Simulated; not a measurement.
# Hf_Si (+1) in a 126-atom cell of Si3N4 (P6_3/m)

Aim: the structure, spin and electronic states of Hf_Si in Si3N4 (P6_3/m) with charge +1. The model is a cell of 126 host atoms with 1 Si taken out and 1 Hf put in.

Main program and level: unnamed code; plane-wave PAW DFT, PBEsol; relaxation and single points of a defect supercell at fixed charge in a uniform background.

## Step 1: The structure

The cell holds 126 atoms: 53 Si, 72 N and 1 Hf. Cell: a = 13.206 Å, b = 13.206 Å, c = 8.731 Å, α = 90.0°, β = 90.0°, γ = 120.0°. It derives from Si3N4 (space group P6_3/m). Nearest the centre at fractional (0.353, 0.473, 0.583): Hf44 at 0.00 Å, N62 at 1.73 Å, N113 at 1.74 Å, N71 at 1.74 Å, N67 at 1.74 Å, Si86 at 2.91 Å, Si2 at 2.91 Å, Si56 at 3.00 Å. The cell carries charge +1.

Screening for the image-charge correction: ε∞ = (4.29, 4.29, 4.37), ε0 = (8.29, 8.29, 8.25), from a response run on this crystal (DFPT, PBEsol) at that run's own cell.

The cell's shortest repeat is 8.7 Å.

The total moment is held at 1 μB.

## Step 2: Geometry, PBEsol

Random displacements of about 0.05 Å break the site symmetry at the start, so that the relaxation can reach a distorted minimum if there is one. Forces are taken at one point at (¼, ¼, ¼). The cell holds 1 electron fewer than the neutral one, with a uniform background that keeps it neutral on the whole. The electron count is odd, so at least one spin is unpaired; this run locks the moment at 1 μB.

Contents of qp1_M1.relax/input.yaml:

```yaml
crystal:
  lattice:
    - [11.43668588, 6.60297367, 0.0]
    - [-11.43668588, 6.60297367, 0.0]
    - [0.0, 0.0, 2.91025578]
  atoms:
    - { symbol: Si, position: [0.01950046, 0.80655545, 0.75] }
    - { symbol: Si, position: [0.3528338, 0.47322211, 0.75] }
    - { symbol: Si, position: [0.68616713, 0.13988878, 0.75] }
    - { symbol: Si, position: [0.21294502, 0.01950046, 0.25] }
    - { symbol: Si, position: [0.54627835, 0.68616713, 0.25] }
    - { symbol: Si, position: [0.87961168, 0.3528338, 0.25] }
    - { symbol: Si, position: [0.13988878, 0.45372165, 0.25] }
    - { symbol: Si, position: [0.47322211, 0.12038832, 0.25] }
    - { symbol: Si, position: [0.80655545, 0.78705498, 0.25] }
    - { symbol: Si, position: [0.19344455, 0.21294502, 0.75] }
    - { symbol: Si, position: [0.52677789, 0.87961168, 0.75] }
    - { symbol: Si, position: [0.86011122, 0.54627835, 0.75] }
    - { symbol: Si, position: [0.12038832, 0.6471662, 0.75] }
    - { symbol: Si, position: [0.45372165, 0.31383287, 0.75] }
    - { symbol: Si, position: [0.78705498, 0.98049954, 0.75] }
    - { symbol: Si, position: [0.31383287, 0.86011122, 0.25] }
    - { symbol: Si, position: [0.6471662, 0.52677789, 0.25] }
    - { symbol: Si, position: [0.98049954, 0.19344455, 0.25] }
    - { symbol: "N", position: [0.0, 0.66666667, 0.75] }
    - { symbol: "N", position: [0.33333333, 0.33333333, 0.75] }
    - { symbol: "N", position: [0.66666667, 0.0, 0.75] }
    - { symbol: "N", position: [0.0, 0.33333333, 0.25] }
    - { symbol: "N", position: [0.33333333, 0.0, 0.25] }
    - { symbol: "N", position: [0.66666667, 0.66666667, 0.25] }
    - { symbol: "N", position: [0.21345843, 0.45653274, 0.75] }
    - { symbol: "N", position: [0.54679176, 0.12319941, 0.75] }
    - { symbol: "N", position: [0.8801251, 0.78986608, 0.75] }
    - { symbol: "N", position: [0.09025902, 0.8801251, 0.25] }
    - { symbol: "N", position: [0.42359235, 0.54679176, 0.25] }
    - { symbol: "N", position: [0.75692569, 0.21345843, 0.25] }
    - { symbol: "N", position: [0.12319941, 0.57640765, 0.25] }
    - { symbol: "N", position: [0.45653274, 0.24307431, 0.25] }
    - { symbol: "N", position: [0.78986608, 0.90974098, 0.25] }
    - { symbol: "N", position: [0.21013392, 0.09025902, 0.75] }
    - { symbol: "N", position: [0.54346726, 0.75692569, 0.75] }
    - { symbol: "N", position: [0.87680059, 0.42359235, 0.75] }
    - { symbol: "N", position: [0.1198749, 0.21013392, 0.25] }
    - { symbol: "N", position: [0.45320824, 0.87680059, 0.25] }
    - { symbol: "N", position: [0.78654157, 0.54346726, 0.25] }
    - { symbol: "N", position: [0.24307431, 0.78654157, 0.75] }
    - { symbol: "N", position: [0.57640765, 0.45320824, 0.75] }
    - { symbol: "N", position: [0.90974098, 0.1198749, 0.75] }
  supercell: [1, 1, 3]
  defects: [{ substitution: { at: 43, symbol: Hf } }]
total_charge: 1
basis:
  ecutwfc: 420
  xc_grid: 2
hamiltonian:
  xc: pbesol
  pseudopotentials: { kind: paw, paw: { folder: soft_1 }, xc_functional: pbe }
kpoints:
  mp_grid: { grid: [1, 1, 1], shift: [0.25, 0.25, 0.25] }
magnetization:
  spin_polarized: true
  initial_magnetization: 1
  spin_locking: { lock_magnetization: hard }
scf:
  occupations: { method: fixed }
  max_iter: 60
output:
  forces: true
  charged_corrections: { epsilon: [4.29, 4.29, 4.37], static_epsilon: [8.29, 8.29, 8.25] }
relax:
  f_tol: 0.02
  max_steps: 80
  random_displacement: { amplitude: 0.05, seed: 5681 }
checkpoint:
  write: "../qp1_M1.relax.run"
  compress: false
  write_wavefunctions: true
  write_every: 100000
```

Command:

```console
dft run input.yaml --threads 4 --pin off --max-ram 15073MiB --backend cpu --events-out ev --progress --plain --runs-dir out
```

Numbers of over 12 decimals in the logs are rounded to 6 here.

Log:

```text
[... repeated set-up lines and file paths are left out, and long positions are rounded to six places ...]
Engine: dft, aarch64-unknown-linux-gnu
Pseudopotentials: kind: paw
Pseudopotential: Si, paw, valence charge 4, recommended cutoff 420 eV (normal), soft_1/Si.paw
Pseudopotential: N, paw, valence charge 5, recommended cutoff 420 eV (normal), soft_1/N.paw
Pseudopotential: Hf, paw, valence charge 26, recommended cutoff 420 eV (normal), soft_1/Hf.paw
Functional definition: PBEsol
  exchange = pbesol_x
  correlation = pbesol_c
Crystal: 126 atoms, lattice volume = 1318.628 Å³
Basis set: ecut = 420 eV, 25805 PW (Γ), exchange–correlation on 180×180×120 points (8 copies of the dense FFT grid, shifted against one another)
Bands: 425, of which v1, the nominal top of the filled ones, is band 299 counted from 1 (298 counted from 0)
Symmetry: 1 space group operations
k-points: 1
Non-local potential: Si, projectors of the file, l = 0: 2, l = 1: 2, l = 2: 1
Non-local potential: N, projectors of the file, l = 0: 2, l = 1: 2, l = 2: 1
Non-local potential: Hf, projectors of the file, l = 0: 3, l = 1: 2, l = 2: 2, l = 3: 3
PAW form: soft (Blöchl's): semilocal exchange-correlation on the pseudo side does not see the compensation charge
PAW frozen core: Si, regenerated for the run's functional, and the local potential with it (the file was generated under x = pbe(κ = 0.804, μ = 0.219515), c = pbe(β = 0.066725))
PAW frozen core: N, regenerated for the run's functional, and the local potential with it (the file was generated under x = pbe(κ = 0.804, μ = 0.219515), c = pbe(β = 0.066725))
PAW frozen core: Hf, regenerated for the run's functional, and the local potential with it (the file was generated under x = pbe(κ = 0.804, μ = 0.219515), c = pbe(β = 0.066725))
PAW one-centre angular grid: Si, 110 points (default); XC on 64 Gauss nodes
PAW one-centre angular grid: N, 110 points (default); XC on 64 Gauss nodes
PAW one-centre angular grid: Hf, 590 points (default); XC on 64 Gauss nodes
Initial density: superposition of atomic densities (chi_scale 0.1, normalization cell, long waves kept (reshape's long-wave potential 0.78 eV rms))
Starting moments: Σ|m| = 1 μB on 126 of 126 sites
Initial wavefunctions: pseudopotential atomic-orbital guess
Functional: x = pbesol(κ = 0.804, μ = 0.123457), c = pbesol(β = 0.046)
SCF iter   1: F=—  HF=-76065.188873 eV  |F-HF|=—  |Δ(HF+E_count)|=         —  Δρ=7.84e-2 (↑7.84e-2 ↓7.83e-2)  dr2=5.51e2  dr2_m=4.82e-2  M=1.000 μB ∫|m|=1.012 μB  β_m=0.30  ethr=3.10e-3  ⟨swp⟩=5.0  Hψ=3348  notcnv=0  defer=248
preconditioner: auto → Resta (q_TF=auto, 2.391 Å⁻¹)  ε∞=3.6  [insulator: Δε(μ)=0.055 eV  Ē_g=15.100 eV  n_scr=294 (ndim 8)  ℏωp=24.5 eV  f_vac=0.011  ε∞_Penn≈3.6]
spin=Collinear: Resta preconditioning applied to the charge; magnetization (m = ρ↑ − ρ↓) channel mixes plain (no charge-response kernel on spin).
SCF iter   2: F=—  HF=-75967.849656 eV  |F-HF|=—  |Δ(HF+E_count)|=    9.73e1  Δρ=4.07e-2 (↑4.07e-2 ↓4.04e-2)  dr2=9.40e1  dr2_m=1.70e-2  M=1.000 μB ∫|m|=1.026 μB  β_m=0.39  ethr=3.10e-3  ⟨swp⟩=4.0  Hψ=1928  notcnv=0  defer=248
SCF iter   3: F=—  HF=-75942.117522 eV  |F-HF|=—  |Δ(HF+E_count)|=    2.57e1  Δρ=1.88e-2 (↑1.82e-2 ↓1.88e-2)  dr2=1.48e1  dr2_m=4.31e-2  M=1.000 μB ∫|m|=1.072 μB  β_m=0.43  ethr=3.10e-3  ⟨swp⟩=4.0  Hψ=1212  notcnv=0  defer=249
SCF iter   4: F=—  HF=-75939.469852 eV  |F-HF|=—  |Δ(HF+E_count)|=    2.65e0  Δρ=1.04e-2 (↑1.00e-2 ↓1.04e-2)  dr2=3.35e0  dr2_m=1.37e-2  M=1.000 μB ∫|m|=1.076 μB  β_m=0.62  ethr=2.48e-3  ⟨swp⟩=3.0  Hψ=1480  notcnv=0  defer=248
SCF iter   5: F=—  HF=-75939.303818 eV  |F-HF|=—  |Δ(HF+E_count)|=   1.66e-1  Δρ=6.92e-3 (↑3.33e-3 ↓6.92e-3)  dr2=1.97e0  dr2_m=6.66e-2  M=1.000 μB ∫|m|=1.140 μB  β_m=0.53  ethr=5.61e-4  ⟨swp⟩=5.5  Hψ=1667  notcnv=0  defer=248
SCF iter   6: F=—  HF=-75939.061625 eV  |F-HF|=—  |Δ(HF+E_count)|=   2.42e-1  Δρ=2.31e-3 (↑1.22e-3 ↓2.31e-3)  dr2=2.72e-1  dr2_m=1.00e-2  M=1.000 μB ∫|m|=1.114 μB  β_m=0.59  ethr=3.30e-4  ⟨swp⟩=2.5  Hψ=1047  notcnv=0  defer=249
SCF iter   7: F=—  HF=-75939.056622 eV  |F-HF|=—  |Δ(HF+E_count)|=   5.00e-3  Δρ=2.30e-3 (↑9.60e-4 ↓2.30e-3)  dr2=2.27e-1  dr2_m=1.17e-2  M=1.000 μB ∫|m|=1.114 μB  β_m=0.60  ethr=4.56e-5  ⟨swp⟩=4.5  Hψ=1213  notcnv=0  defer=249
SCF iter   8: F=—  HF=-75939.070861 eV  |F-HF|=—  |Δ(HF+E_count)|=   1.42e-2  Δρ=2.73e-3 (↑6.83e-4 ↓2.73e-3)  dr2=2.78e-1  dr2_m=1.75e-2  M=1.000 μB ∫|m|=1.118 μB  β_m=0.46  ethr=3.81e-5  ⟨swp⟩=5.0  Hψ=1068  notcnv=0  defer=249
SCF iter   9: F=—  HF=-75939.054933 eV  |F-HF|=—  |Δ(HF+E_count)|=   1.59e-2  Δρ=1.35e-3 (↑3.22e-4 ↓1.35e-3)  dr2=6.04e-2  dr2_m=4.58e-3  M=1.000 μB ∫|m|=1.108 μB  β_m=0.57  ethr=3.81e-5  ⟨swp⟩=2.5  Hψ=740  notcnv=0  defer=249
SCF iter  10: F=—  HF=-75939.052780 eV  |F-HF|=—  |Δ(HF+E_count)|=   2.15e-3  Δρ=4.75e-4 (↑2.08e-4 ↓4.75e-4)  dr2=8.29e-3  dr2_m=6.30e-4  M=1.000 μB ∫|m|=1.104 μB  β_m=0.63  ethr=1.01e-5  ⟨swp⟩=3.0  Hψ=677  notcnv=0  defer=249
SCF iter  11: F=—  HF=-75939.053935 eV  |F-HF|=—  |Δ(HF+E_count)|=   1.15e-3  Δρ=1.67e-4 (↑1.10e-4 ↓1.67e-4)  dr2=1.30e-3  dr2_m=5.26e-5  M=1.000 μB ∫|m|=1.105 μB  β_m=0.70  ethr=1.39e-6  ⟨swp⟩=2.0  Hψ=1326  notcnv=0  defer=249
SCF iter  12: F=—  HF=-75939.054863 eV  |F-HF|=—  |Δ(HF+E_count)|=   9.29e-4  Δρ=1.34e-4 (↑6.63e-5 ↓1.34e-4)  dr2=7.01e-4  dr2_m=2.72e-5  M=1.000 μB ∫|m|=1.107 μB  β_m=0.63  ethr=2.17e-7  ⟨swp⟩=2.0  Hψ=1073  notcnv=0  defer=249
SCF iter  13: F=—  HF=-75939.055064 eV  |F-HF|=—  |Δ(HF+E_count)|=   2.01e-4  Δρ=1.06e-4 (↑2.35e-5 ↓1.06e-4)  dr2=3.52e-4  dr2_m=2.85e-5  M=1.000 μB ∫|m|=1.107 μB  β_m=0.57  ethr=1.17e-7  ⟨swp⟩=2.0  Hψ=1202  notcnv=0  defer=249
SCF iter  14: F=—  HF=-75939.055091 eV  |F-HF|=—  |Δ(HF+E_count)|=   2.71e-5  Δρ=2.47e-5 (↑1.31e-5 ↓2.47e-5)  dr2=2.16e-5  dr2_m=1.09e-6  M=1.000 μB ∫|m|=1.107 μB  β_m=0.61  ethr=5.90e-8  ⟨swp⟩=1.0  Hψ=727  notcnv=0  defer=249
SCF iter  15: F=—  HF=-75939.055107 eV  |F-HF|=—  |Δ(HF+E_count)|=   1.59e-5  Δρ=2.99e-5 (↑7.50e-6 ↓2.99e-5)  dr2=2.54e-5  dr2_m=2.51e-6  M=1.000 μB ∫|m|=1.107 μB  β_m=0.61  ethr=1.68e-9  ⟨swp⟩=3.5  Hψ=2058  notcnv=0
SCF iter  16: F=—  HF=-75939.055112 eV  |F-HF|=—  |Δ(HF+E_count)|=   4.72e-6  Δρ=1.81e-5 (↑4.16e-6 ↓1.81e-5)  dr2=1.02e-5  dr2_m=8.05e-7  M=1.000 μB ∫|m|=1.107 μB  β_m=0.53  ethr=3.62e-9  ⟨swp⟩=2.0  Hψ=948  notcnv=0  defer=249
SCF iter  17: F=—  HF=-75939.055112 eV  |F-HF|=—  |Δ(HF+E_count)|=   4.93e-7  Δρ=5.67e-6 (↑1.83e-6 ↓5.67e-6)  dr2=1.05e-6  dr2_m=7.56e-8  M=1.000 μB ∫|m|=1.107 μB  β_m=0.53  ethr=1.68e-9  ⟨swp⟩=3.0  Hψ=1616  notcnv=0
[...]
relax step   1: F+E_penalty+E_count = -75939.05511268 eV  Δ(F+E_penalty+E_count) = +0.000e0 eV  max|allowed force component| = 1.117e1 eV/Å  Δτ_max = 0.0000 Å  (18 SCF iters, dr2 threshold 1.00e-5 eV, accepted)
[... the SCF cycles and remarks between the steps are left out from here to the last step ...]
relax step   2: F+E_penalty+E_count = -75946.77439453 eV  Δ(F+E_penalty+E_count) = -7.719e0 eV  max|allowed force component| = 3.019e0 eV/Å  Δτ_max = 0.1875 Å  (12 SCF iters, dr2 threshold 1.00e-4 eV, accepted)
relax step   3: F+E_penalty+E_count = -75948.95337367 eV  Δ(F+E_penalty+E_count) = -2.179e0 eV  max|allowed force component| = 4.384e-1 eV/Å  Δτ_max = 0.1380 Å  (10 SCF iters, dr2 threshold 1.00e-4 eV, accepted)
relax step   4: F+E_penalty+E_count = -75949.01613339 eV  Δ(F+E_penalty+E_count) = -6.276e-2 eV  max|allowed force component| = 1.135e-1 eV/Å  Δτ_max = 0.0234 Å  (10 SCF iters, dr2 threshold 1.20e-5 eV, accepted)
relax step   5: F+E_penalty+E_count = -75949.01718776 eV  Δ(F+E_penalty+E_count) = -1.054e-3 eV  max|allowed force component| = 1.042e-1 eV/Å  Δτ_max = 0.0221 Å  (9 SCF iters, dr2 threshold 8.05e-7 eV, accepted)
relax step   6: F+E_penalty+E_count = -75949.01958781 eV  Δ(F+E_penalty+E_count) = -2.400e-3 eV  max|allowed force component| = 7.140e-2 eV/Å  Δτ_max = 0.0316 Å  (9 SCF iters, dr2 threshold 7.27e-7 eV, accepted)
relax step   7: F+E_penalty+E_count = -75949.02064313 eV  Δ(F+E_penalty+E_count) = -1.055e-3 eV  max|allowed force component| = 1.049e-2 eV/Å  Δτ_max = 0.0107 Å  (7 SCF iters, dr2 threshold 2.39e-6 eV, accepted)
iter 1 solved again at ethr=4.98e-11 eV; its pass at ethr=3.10e-3 eV (dr2=2.97e-7 eV) is discarded
SCF iter   1: F=—  HF=-75949.020643 eV  |F-HF|=—  |Δ(HF+E_count)|=         —  Δρ=2.33e-6 (↑2.12e-6 ↓2.33e-6)  dr2=2.97e-7  dr2_m=3.12e-9  M=1.000 μB ∫|m|=1.085 μB  β_m=0.30  ethr=4.98e-11  ⟨swp⟩=1.0  Hψ=1894  notcnv=0  defer=245
SCF iter   2: F=—  HF=-75949.020643 eV  |F-HF|=—  |Δ(HF+E_count)|=   3.77e-8  Δρ=1.67e-6 (↑1.63e-6 ↓1.67e-6)  dr2=1.56e-7  dr2_m=1.20e-9  M=1.000 μB ∫|m|=1.085 μB  β_m=0.62  ethr=4.98e-11  ⟨swp⟩=1.0  Hψ=605  notcnv=0  defer=245
SCF iter   3: F=—  HF=-75949.020643 eV  |F-HF|=—  |Δ(HF+E_count)|=   7.64e-8  Δρ=1.56e-6 (↑8.45e-7 ↓1.56e-6)  dr2=1.26e-7  dr2_m=3.67e-9  M=1.000 μB ∫|m|=1.085 μB  β_m=0.64  ethr=1.68e-11  ⟨swp⟩=3.0  Hψ=2048  notcnv=0
iter 4 did not close the SCF: its close was put off for a magnetic moment that had not settled (scf_convergence_deferred on its scf_iter line)
SCF iter   4: F=-75949.020643 eV  HF=-75949.020643 eV  |F-HF|=2.85e-8  |Δ(HF+E_count)|=   2.01e-8  Δρ=9.05e-7 (↑2.90e-7 ↓9.05e-7)  dr2=3.71e-8  dr2_m=1.59e-9  M=1.000 μB ∫|m|=1.085 μB  β_m=0.52  ethr=1.68e-11  ⟨swp⟩=1.0  Hψ=2060  notcnv=0
SCF iter   5: F=-75949.020643 eV  HF=-75949.020643 eV  |F-HF|=1.62e-9  |Δ(HF+E_count)|=   1.63e-9  Δρ=1.93e-7 (↑1.50e-7 ↓1.93e-7)  dr2=2.29e-9  dr2_m=3.37e-11  M=1.000 μB ∫|m|=1.085 μB  ethr=6.21e-12  ⟨swp⟩=1.5  Hψ=1901  notcnv=0
SCF 8 converged in 5 iterations: F = -75949.020643 eV  dr2 = 2.29e-9
relax step   8: F+E_penalty+E_count = -75949.02064321 eV  Δ(F+E_penalty+E_count) = -8.561e-8 eV  max|allowed force component| = 1.046e-2 eV/Å  Δτ_max = 0.0000 Å  (5 SCF iters, accepted)
NSCF: frozen V_eff on 1 k-points
the band table was solved once a step of the walk had ended and its energy, with any forces and stress, was formed, with the checks that follow a solve (4439 applications of the Hamiltonian). They found nothing against the state; [...]
SCF converged after 5 iterations
Magnetization: 1.0000 μB (299.0000 up, 298.0000 down)
Absolute magnetization: 1.0861 μB (∫|ρ↑−ρ↓|, with the PAW one-centre terms)
Spin contamination: 0.0003 ħ² per cell (⟨S²⟩ above its minimum at these occupations)
Per-site moments (μB) at R_I (Å): [(-8.484625981195563e-5, 0.712705), (-6.87018978796452e-5, 0.696205), (-8.961730317736436e-5, 0.711514), [... 123 left out ...]
Free energy (F): -75949.020643 eV
Harris-Foulkes:  -75949.020643 eV  (|F-HF|=1.62e-9)
Internal energy: -75949.020643 eV  (E = F + TS)
E sigma→0 (E₀):  -75949.020643 eV
Fermi energy:    8.043301 (↑ 8.040557, ↓ 8.043301) eV
--- Per-component energies (eV) ---
  E_band       = 340.311261
  E_kinetic    = 12319.222663
  E_local      = -28621.041400  (includes V_loc(G=0)·N_el)
  E_nonlocal   = 3722.463213
  E_hartree    = 11459.740385
  E_xc         = -7577.962588
  E_vxc        = -8332.078258  (∫ρ·V_xc dr)
  E_paw        = -42878.311712  (= ΣΔE_a)
  E_vpaw       = -1667.801258  (= ΣTr[D̂ρ^β])
  E_aug_tail   = 0.064831  (compensation charges beyond the density's cutoff)
  E_ewald      = -24378.142923
  E_core_change = 4.946888  (= ΣΔE_core)
  E_smearing   = -0.000000  (= −TS)
  E_closure    = 0.000000  (closes the sum)
  E_deformation_potential = 16.520236  (in the stress; not in F)
  Σ components = -75949.020643   (vs F -75949.020643, Δ=0.00e0)
--- Forces (eV/Å), atoms counted from 1 ---
  atom   1  Si    -0.00163111     0.00008632     0.00000283
  atom   2  Si    -0.00058924    -0.00190572    -0.00192779
  [... 41 atoms left out ...]
  atom  44  Hf     0.00628180     0.00597338    -0.00386809
  [... 2 atoms left out ...]
  atom  47  Si     0.00569253    -0.00377281    -0.00389310
  [... 4 atoms left out ...]
  atom  52  Si    -0.00261152     0.00521579    -0.00066032
  [... 3 atoms left out ...]
  atom  56  Si     0.00304799     0.00795475     0.00184036
  [... 5 atoms left out ...]
  atom  62  N      0.00221746    -0.00269202     0.00104958
  [... 4 atoms left out ...]
  atom  67  N     -0.00043199     0.00237506     0.00017803
  [... 3 atoms left out ...]
  atom  71  N     -0.00379781    -0.00141350     0.00556947
  [... 14 atoms left out ...]
  atom  86  Si    -0.00023367    -0.00298842     0.00356056
  [... 26 atoms left out ...]
  atom 113  N     -0.00366382     0.00134129    -0.00341428
  [... 13 atoms left out ...]
  max |Σ_I F_I| component: 5.04e-5 eV/Å
--- Charged-cell corrections in eV (Makov–Payne, q = +1.000 e, ε = [8.290, 8.290, 8.250]) ---
  F (periodic)     = -75949.020643  (uncorrected; the corrections below are reported, never added to it)
  E_corr1          = +0.218289  (monopole, q²α_M/2ε̄L, of the cell on which ε is isotropic)
  F Makov-Payne    = -75948.802354  (F + E_corr1; no measured alignment; for a localised charge, not one spread in a band: unchecked)
  no potential alignment in this run, which stands beside a crystal: run the host's input off dft write-host-input, and read the two finished runs by dft place-levels (neither reads a slab, a wire or a sheet, whose cell leaves a vacuum)
--- Band table (eV) ---
  k-point 0 ↑: bands = ["-52.1565", "-21.2022", "-21.1628", "-21.0544", [... 417 left out ...] "17.2903", "17.3084", "17.3719", "17.3880"]
  k-point 0 ↓: bands = ["-52.1568", "-21.2025", "-21.1633", "-21.0543", [... 417 left out ...] "17.2959", "17.3142", "17.3777", "17.3942"]
--- Relaxed structure (8 steps of the walk, 8 accepted, 0 SCFs on fresh bases) ---
  F+E_penalty+E_count = -75949.02064321 eV   max|allowed force component| = 1.046e-2 eV/Å
  atoms:
    - { symbol: Si, position: [0.018759, 0.805273, 0.248964] }
    - { symbol: Si, position: [0.352923, 0.475726, 0.244583] }
    [... 41 atoms left out ...]
    - { symbol: Hf, position: [0.362486, 0.474374, 0.583511] }
    [... 2 atoms left out ...]
    - { symbol: Si, position: [0.554075, 0.694385, 0.411193] }
    [... 4 atoms left out ...]
    - { symbol: Si, position: [0.186559, 0.201047, 0.583545] }
    [... 3 atoms left out ...]
    - { symbol: Si, position: [0.454745, 0.307048, 0.583533] }
    [... 5 atoms left out ...]
    - { symbol: N, position: [0.327955, 0.309937, 0.583725] }
    [... 4 atoms left out ...]
    - { symbol: N, position: [0.202762, 0.455433, 0.583667] }
    [... 3 atoms left out ...]
    - { symbol: N, position: [0.435668, 0.558110, 0.392140] }
    [... 14 atoms left out ...]
    - { symbol: Si, position: [0.352914, 0.475489, 0.922568] }
    [... 26 atoms left out ...]
    - { symbol: N, position: [0.435911, 0.557732, 0.774878] }
    [... 13 atoms left out ...]
```

Elapsed: 11 min, on 4 threads of Arm Neoverse V1, shared host; peak memory 5.8 GiB; 43 min of CPU time.

Relaxation path:

| step | energy less that of the first step (eV) | largest force component (eV/Å) |
| --- | --- | --- |
| 1 | 0.0000 | 11.1750 |
| 2 | -7.7193 | 3.0190 |
| 3 | -9.8983 | 0.4384 |
| 4 | -9.9610 | 0.1135 |
| 5 | -9.9621 | 0.1042 |
| 6 | -9.9645 | 0.0714 |
| 7 | -9.9655 | 0.0105 |
| 8 | -9.9655 | 0.0105 |

The atoms that moved most (Å, from the sites as typed, ahead of the random displacement, the mean shift of all atoms taken out):

| atom | dx | dy | dz | length |
| --- | --- | --- | --- | --- |
| N62 | 0.208 | -0.185 | 0.001 | 0.278 |
| N71 | 0.010 | 0.159 | -0.217 | 0.269 |
| N113 | 0.017 | 0.158 | 0.215 | 0.267 |
| N76 | 0.028 | -0.146 | 0.000 | 0.149 |
| Si52 | 0.059 | -0.119 | -0.001 | 0.133 |
| N67 | -0.108 | -0.073 | 0.001 | 0.131 |
| N83 | -0.121 | -0.039 | -0.001 | 0.127 |
| Hf44 | 0.099 | 0.076 | -0.001 | 0.125 |

The largest force component ends at 0.0105 eV/Å, within the tolerance of 0.02 eV/Å. The energy fell by 9.97 eV, counted from the randomly displaced start.

Neighbours of Hf44 at the end:

| atom | distance (Å) |
| --- | --- |
| N113 | 1.969 |
| N71 | 1.970 |
| N62 | 1.983 |
| N67 | 1.996 |
| N83 | 2.845 |
| Si2 | 2.962 |
| Si86 | 2.963 |
| Si56 | 3.010 |

(Part 1 of 2 ends here.)

[Logs are printed without paths, hosts, clocks, repeated set-up lines and the standing remarks that a program may print on its own settings, such as how far it seeks lower states.]

[Hosts, paths, dates, database ids (printed as entryN), source tags and the programs' standing remarks are cut or masked in the printed files.]

[A defect's name tells the site on which it was built; relaxed atoms can leave that site.]

[For some hosts the program warned that the k-mesh of the response run may be too coarse for force constants and the static dielectric constant; such warnings are not shown here.]
